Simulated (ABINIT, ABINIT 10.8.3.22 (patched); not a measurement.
**A GW run on NaMgF3 (Pm-3m) in ABINIT, with inputs changed**

What do changed inputs do to GW on NaMgF3 (Pm-3m)?

Program: ABINIT 10.8.3.22 (patched build). Level of theory: LDA and many-body steps on it, plane waves. Results are calculated unless marked as measured.

This is a report of a sequence of runs, with most program output left out.

## (1) Set-up

The structure is cubic, space group Pm-3m (No. 221). Conventional cell: a = 3.951 Å, b = 3.951 Å, c = 3.951 Å, α = 90.00°, β = 90.00°, γ = 90.00°. Nearest to Na lie 12 F at 2.79 Å. Nearest to Mg lie 6 F at 1.98 Å. Nearest to F lie 2 Mg at 1.98 Å and 4 Na at 2.79 Å. Farther neighbours and most contacts between anions are not listed.

The cell and positions are those that the Materials Project relaxed with its own functionals (PBE, PBE+U or r2SCAN), kept fixed.

## (2) Screening, 2×2×2 mesh, 40 bands, screening to 87.1 eV

This step: ABINIT 10.8.3.22 (patched build); RPA screening on LDA, plane waves, norm-conserving pseudopotentials.

The RPA dielectric matrix is built and inverted for each q.

File run.abi:

```
acell 3*1.0 Angstrom
rprim 
  3.950839000000 0.000000000000 0.000000000000
  0.000000000000 3.950839000000 0.000000000000
  0.000000000000 0.000000000000 3.950839000000
ntypat 3
znucl 11 12 9
natom 5
typat 1 2 3 3 3
xred 
  0.000000000000 0.000000000000 0.000000000000
  0.500000000000 0.500000000000 0.500000000000
  0.500000000000 0.500000000000 0.000000000000
  0.500000000000 0.000000000000 0.500000000000
  0.000000000000 0.500000000000 0.500000000000
pp_dirpath "pseudos"
pseudos "Na.upf, Mg.upf, F.upf"
ecut 38
ngkpt 2 2 2
nshiftk 1
shiftk 0 0 0
kptopt 1
chksymbreak 0
istwfk *1
occopt 1
irdwfk 1
optdriver 3
nband 40
ecuteps 3.2
inclvkb 2
awtr 1
symchi 1
indata_prefix "in"
outdata_prefix "out"
tmpdata_prefix "tmp"
```

Run with:

```
$ abinit run.abi > log
```

Elapsed: 6.5 s, on 1 MPI rank of Arm Neoverse V2, shared host; peak memory 0.2 GiB.

This step gave:

```yaml
eps_infinity_with_local_fields_on_this_mesh_along_the_program_s_q_direction: 1.899
the_same_without_local_fields: 1.949
plasma_frequency: 29.91 eV
plane_waves_in_the_screening_matrix: 123
```

Local fields lower ε∞ by 3 %. On a Γ-centred mesh this coarse the value itself is usually too large, while a short band sum pulls it down.

## (3) Base

The self-energy is evaluated for the states that the input lists, and the levels follow from it, in one-shot runs by the linearised quasiparticle equation.

This step: G0W0 on LDA, plane waves, norm-conserving pseudopotentials.

run.abi, as its differences from that of step 2:

```diff
@@ -26,8 +26,17 @@
 irdwfk 1
-optdriver 3
+optdriver 4
 nband 40
+gwcalctyp 0
+ecutsigx 38
+symsigma 1
+nkptgw 2
+kptgw 
+  0.5000000000 0.5000000000 0.5000000000
+  0.0000000000 0.0000000000 0.0000000000
+bdgw 
+  18 24
+  18 22
 ecuteps 3.2
-inclvkb 2
-awtr 1
-symchi 1
+irdscr 1
+ppmodel 1
 indata_prefix "in"
```

Run with:

```
$ abinit run.abi > log
```

The job ended after 4.5 s (1 MPI rank; peak memory 0.24 GiB).

This step gave:

```
G0W0 gap on the points computed              : 10.47 eV
starting gap on the mesh                     : 5.650 eV
k of the valence top                         : 0.5, 0.5, 0.5
k of the conduction bottom                   : 0, 0, 0
Z at the valence top                         : 0.815
Z at the conduction bottom                   : 0.901
least direct G0W0 gap on the computed points : 10.95 eV
```

The gap on the mesh goes from 5.65 eV to 10.47 eV, a correction of +4.82 eV.

## (4) Broadening of the poles

run.abi, as its differences from that of step 3:

```diff
@@ -41,2 +41,3 @@
 ppmodel 1
+zcut 1.0 eV
 indata_prefix "in"
```

Run with:

```
$ abinit run.abi > log
```

Wall time 4.5 s (1 MPI rank); peak memory 0.24 GiB.

Numbers from this step:

```
G0W0 gap on the points computed              : 10.47 eV
starting gap on the mesh                     : 5.650 eV
k of the valence top                         : 0.5, 0.5, 0.5
k of the conduction bottom                   : 0, 0, 0
Z at the valence top                         : 0.815
Z at the conduction bottom                   : 0.901
least direct G0W0 gap on the computed points : 10.95 eV
```

Against G0W0 in ABINIT (2×2×2 mesh, 40 bands, screening to 87.1 eV, Godby-Needs plasmon pole), the gap moves by +0.000 eV.

## (5) No symmetry in the self-energy

run.abi, as its differences from that of step 4:

```diff
@@ -30,3 +30,3 @@
 ecutsigx 38
-symsigma 1
+symsigma 0
 nkptgw 2
@@ -41,3 +41,2 @@
 ppmodel 1
-zcut 1.0 eV
 indata_prefix "in"
```

Run with:

```
$ abinit run.abi > log
```

Elapsed: 7.1 s, on 1 MPI rank; peak memory 0.24 GiB.

Numbers from this step:

```yaml
g0w0_gap_on_the_points_computed: 10.47 eV
starting_gap_on_the_mesh: 5.650 eV
k_of_the_valence_top: 0.5, 0.5, 0.5
k_of_the_conduction_bottom: 0, 0, 0
least_direct_g0w0_gap_on_the_computed_points: 10.95 eV
```

Against G0W0 in ABINIT (2×2×2 mesh, 40 bands, screening to 87.1 eV, Godby-Needs plasmon pole), the gap moves by −0.001 eV.

## (6) Exchange cutoff

run.abi, as its differences from that of step 5:

```diff
@@ -29,4 +29,4 @@
 gwcalctyp 0
-ecutsigx 38
-symsigma 0
+ecutsigx 76
+symsigma 1
 nkptgw 2
```

Run with:

```
$ abinit run.abi > log
```

It took 6 s on 1 MPI rank; peak memory 0.35 GiB.

Numbers from this step:

```
G0W0 gap on the points computed              : 10.47 eV
starting gap on the mesh                     : 5.650 eV
k of the valence top                         : 0.5, 0.5, 0.5
k of the conduction bottom                   : 0, 0, 0
Z at the valence top                         : 0.815
Z at the conduction bottom                   : 0.901
least direct G0W0 gap on the computed points : 10.96 eV
```

## (7) Scissors in G

run.abi, as its differences from that of step 6:

```diff
@@ -29,3 +29,3 @@
 gwcalctyp 0
-ecutsigx 76
+ecutsigx 38
 symsigma 1
@@ -41,2 +41,3 @@
 ppmodel 1
+mbpt_sciss 1.0 eV
 indata_prefix "in"
```

Run with:

```
$ abinit run.abi > log
```

Run time: 4.7 s. Hardware: 1 MPI rank; peak memory 0.25 GiB.

Numbers from this step:

```yaml
g0w0_gap_on_the_points_computed: 10.55 eV
starting_gap_on_the_mesh: 5.650 eV
k_of_the_valence_top: 0.5, 0.5, 0.5
k_of_the_conduction_bottom: 0, 0, 0
z_at_the_valence_top: 0.816
z_at_the_conduction_bottom: 0.901
least_direct_g0w0_gap_on_the_computed_points: 11.04 eV
```

## (8) Point off the mesh

run.abi, as its differences from that of step 7:

```diff
@@ -31,9 +31,7 @@
 symsigma 1
-nkptgw 2
+nkptgw 1
 kptgw 
-  0.5000000000 0.5000000000 0.5000000000
-  0.0000000000 0.0000000000 0.0000000000
+  0.137 0.291 0
 bdgw 
-  18 24
-  18 22
+  20 21
 ecuteps 3.2
@@ -41,3 +39,2 @@
 ppmodel 1
-mbpt_sciss 1.0 eV
 indata_prefix "in"
```

Run with:

```
$ abinit run.abi > log
```

It took 1.6 s on 1 MPI rank; peak memory 0.05 GiB.

The run stopped with an error after 1.6 s.

The program's words: k-point [ 1.3700E-01,  2.9100E-01,  0.0000E+00]  not in the list of k points treated in the preparatory SCF run. Change kptgw, or shiftk of previous run.

The fault put into this input: point off the mesh.

## (9) The runs together

Times are wall times on 1 MPI rank of Arm Neoverse V2, shared host, good to a factor of about two. A run's time includes the screening step that it read.

```
                           run   mesh  bands  screening cutoff (eV)  DFT gap (eV)  gap on the mesh (eV)  direct (eV)  ε∞ used  time
                          base  2×2×2     40                   87.1         5.650                10.469       10.954     1.90  11 s
       broadening of the poles  2×2×2     40                   87.1         5.650                10.469       10.954     1.90  11 s
no symmetry in the self-energy  2×2×2     40                   87.1         5.650                10.468       10.953     1.90  14 s
               exchange cutoff  2×2×2     40                   87.1         5.650                10.473       10.958     1.90  13 s
                 scissors in G  2×2×2     40                   87.1         5.650                10.551       11.037     1.90  11 s
```

## (10) Summary of results

- base: 10.469 eV
- broadening of the poles: 10.469 eV
- no symmetry in the self-energy: 10.468 eV
- exchange cutoff: 10.473 eV
- scissors in G: 10.551 eV
- known limits: not at the basis limit; coarse k mesh

**Reading.** Broadening of the poles: no change against base (keys changed: zcut). No symmetry in the self-energy: −0.001 eV against base (keys changed: symsigma). Exchange cutoff: +0.004 eV against base (keys changed: ecutsigx). Scissors in G: +0.082 eV against base (keys changed: mbpt_sciss). Bands and cutoff are finite, so the gap is not at the basis limit. The miss can reach some tenths of an eV and take either sign; the mesh is an error of its own. In the G0W0 runs levels were corrected at 2 k points alone, so a gap called «on the mesh» is the least over those, and an edge elsewhere would be missed. The 2×2×2 mesh is coarse for this cell, which bears on the long-range parts of exchange and screening. This is the ideal cubic cell; many perovskites, halides above all, are cubic only on average, and local tilts or off-centring can widen the gap.

[Paths, hosts, dates, memory and timing lines, banners, echoed tables and standing remarks are left out of the program output.]

[Logs are printed without paths, hosts, clocks, repeated set-up lines and the standing remarks that a program may print on its own settings, such as how far it seeks lower states.]

[Runs of the session that timed out or met a known fault of the program may be left out.]

[Hosts, paths, dates, database ids (printed as entryN), source tags and the programs' standing remarks are cut or masked in the printed files.]

[G0W0 gaps are taken among the corrected bands and points alone; a level outside them can change the order at an edge.]

[Where the unnamed code stands beside ABINIT at settings called matched, ABINIT's density can come from a denser mesh and the files from another edition; pairs whose starting gaps differed by over 0.03 eV were left out, so agreement reads better than it is.]
